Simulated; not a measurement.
Consider MgSiN2 (Pna2_1).

The structure is orthorhombic, space group Pna2_1 (No. 33). The conventional cell has a = 5.271 Å, b = 6.469 Å, c = 4.984 Å, α = 90.00°, β = 90.00°, γ = 90.00°. Mg has 4 N at 2.06 to 2.13 Å nearest. Nearest to Si lie 4 N at 1.73 to 1.77 Å. Nearest to N lie 2 Si at 1.73 to 1.74 Å and 2 Mg at 2.06 to 2.07 Å. Nearest to N lie 2 Si at 1.76 to 1.77 Å and 2 Mg at 2.10 to 2.13 Å. Farther neighbours and most contacts between anions are not listed.

```cif
data_structure
_symmetry_space_group_name_H-M 'P 1'
_symmetry_Int_Tables_number 1
_cell_length_a 5.2708
_cell_length_b 6.4692
_cell_length_c 4.9840
_cell_angle_alpha 90.000
_cell_angle_beta 90.000
_cell_angle_gamma 90.000
_cell_volume 169.94
loop_
_atom_site_label
_atom_site_type_symbol
_atom_site_fract_x
_atom_site_fract_y
_atom_site_fract_z
_atom_site_occupancy
Mg1 Mg 0.08448 0.62255 0.98660 1
Mg2 Mg 0.91552 0.37745 0.48660 1
Mg3 Mg 0.41552 0.12255 0.48660 1
Mg4 Mg 0.58448 0.87745 0.98660 1
Si5 Si 0.06930 0.12490 0.00000 1
Si6 Si 0.93070 0.87510 0.50000 1
Si7 Si 0.43070 0.62490 0.50000 1
Si8 Si 0.56930 0.37510 0.00000 1
N9 N 0.04855 0.09562 0.34720 1
N10 N 0.95145 0.90438 0.84720 1
N11 N 0.45145 0.59562 0.84720 1
N12 N 0.54855 0.40438 0.34720 1
N13 N 0.10859 0.65527 0.41020 1
N14 N 0.89141 0.34473 0.91020 1
N15 N 0.39141 0.15527 0.91020 1
N16 N 0.60859 0.84473 0.41020 1
```

The cell and positions come from the Crystallography Open Database and are kept as given unless a step says otherwise.

Gaps computed with an electronic-structure code without a self-energy: LDA 4.13 eV, r2SCAN 4.74 eV and PBE0 6.25 eV. The mean ε∞ by LDA perturbation theory is 4.38.

Q: What gap should G0W0 on LDA give (4×2×4 mesh, 931 empty bands, screening to 180 eV, PAW set soft_1 files)?

About 5.77 eV: on its mesh the run moves the gap from 4.13 eV by +1.65 eV. Among the scalar-relativistic levels given, PBE0 is nearest (+0.48 eV). One-shot corrections scale roughly with one over ε∞, here 0.23. Bands and cutoff are finite, so the gap is not at the basis limit. The miss can reach some tenths of an eV and take either sign; the mesh is an error of its own. The 4×2×4 mesh is coarse for this cell (its supercell is 13 Å along the shortest edge). The RPA ε∞ on it, from the LDA start, is 4.19, 4.20 and 4.25; such meshes misread the long-range screening, most where the gap is narrow.

Wall times in the study that this comes from, which may hold more runs than are used here (MgSiN2, 16 atoms), all on 1 × NVIDIA H100 80GB HBM3 (shared by up to 6 runs) with 3 threads of AMD EPYC 7R13 (Zen 3), shared host:

| run | level | k-mesh | cutoff | empty bands | screening cutoff | frequencies | runs | wall time |
| --- | --- | --- | --- | --- | --- | --- | --- | --- |
| SCF and bands | LDA | 4×4×6 | 420 eV | – | – | – | 1 | 18 s |
| G0W0 | LDA | 2×2×2 to 4×2×4 | 420 eV to 1142.9 eV | 153 to 1381 | 54 eV to 234 eV | contour deformation; plasmon pole | 8 | 16 s to 5.1 min each |
| SCF and bands | HSE06 | 4×2×4 | 420 eV | – | – | – | 1 | 45 s |
| SCF and bands | r2SCAN | 4×4×6 | 500 eV | – | – | – | 1 | 10 s |
| G0W0 | HSE06 | 4×2×4 | 420 eV | 931 | 180 eV | contour deformation | 1 | 4.8 min |
| SCF and optical response | LDA | 4×4×6 | 420 eV | – | – | – | 1 | 72 s |
| dielectric response | LDA | 4×4×4 | 420 eV | – | – | – | 1 | 40 s |
| G0W0 (altered settings) | LDA | 2×2×2 | 420 eV | 179 | 2 eV | contour deformation | 1 | 12 s |
| SCF and bands | PBE0 | 4×2×4 | 420 eV | – | – | – | 1 | 55 s |
| G0W0 | PBE0 | 4×2×4 | 420 eV | 931 | 180 eV | contour deformation | 1 | 5.4 min |

[Paths, hosts, dates, memory and timing lines, banners, echoed tables and standing remarks are left out of the program output.]

[Logs are printed without paths, hosts, clocks, repeated set-up lines and the standing remarks that a program may print on its own settings, such as how far it seeks lower states.]

[Runs of the session that timed out or met a known fault of the program may be left out.]

[Cells called generated may have been cut or substituted from an entry of the Crystallography Open Database or the Materials Project.]

[Hosts, paths, dates, database ids (printed as entryN), source tags and the programs' standing remarks are cut or masked in the printed files.]
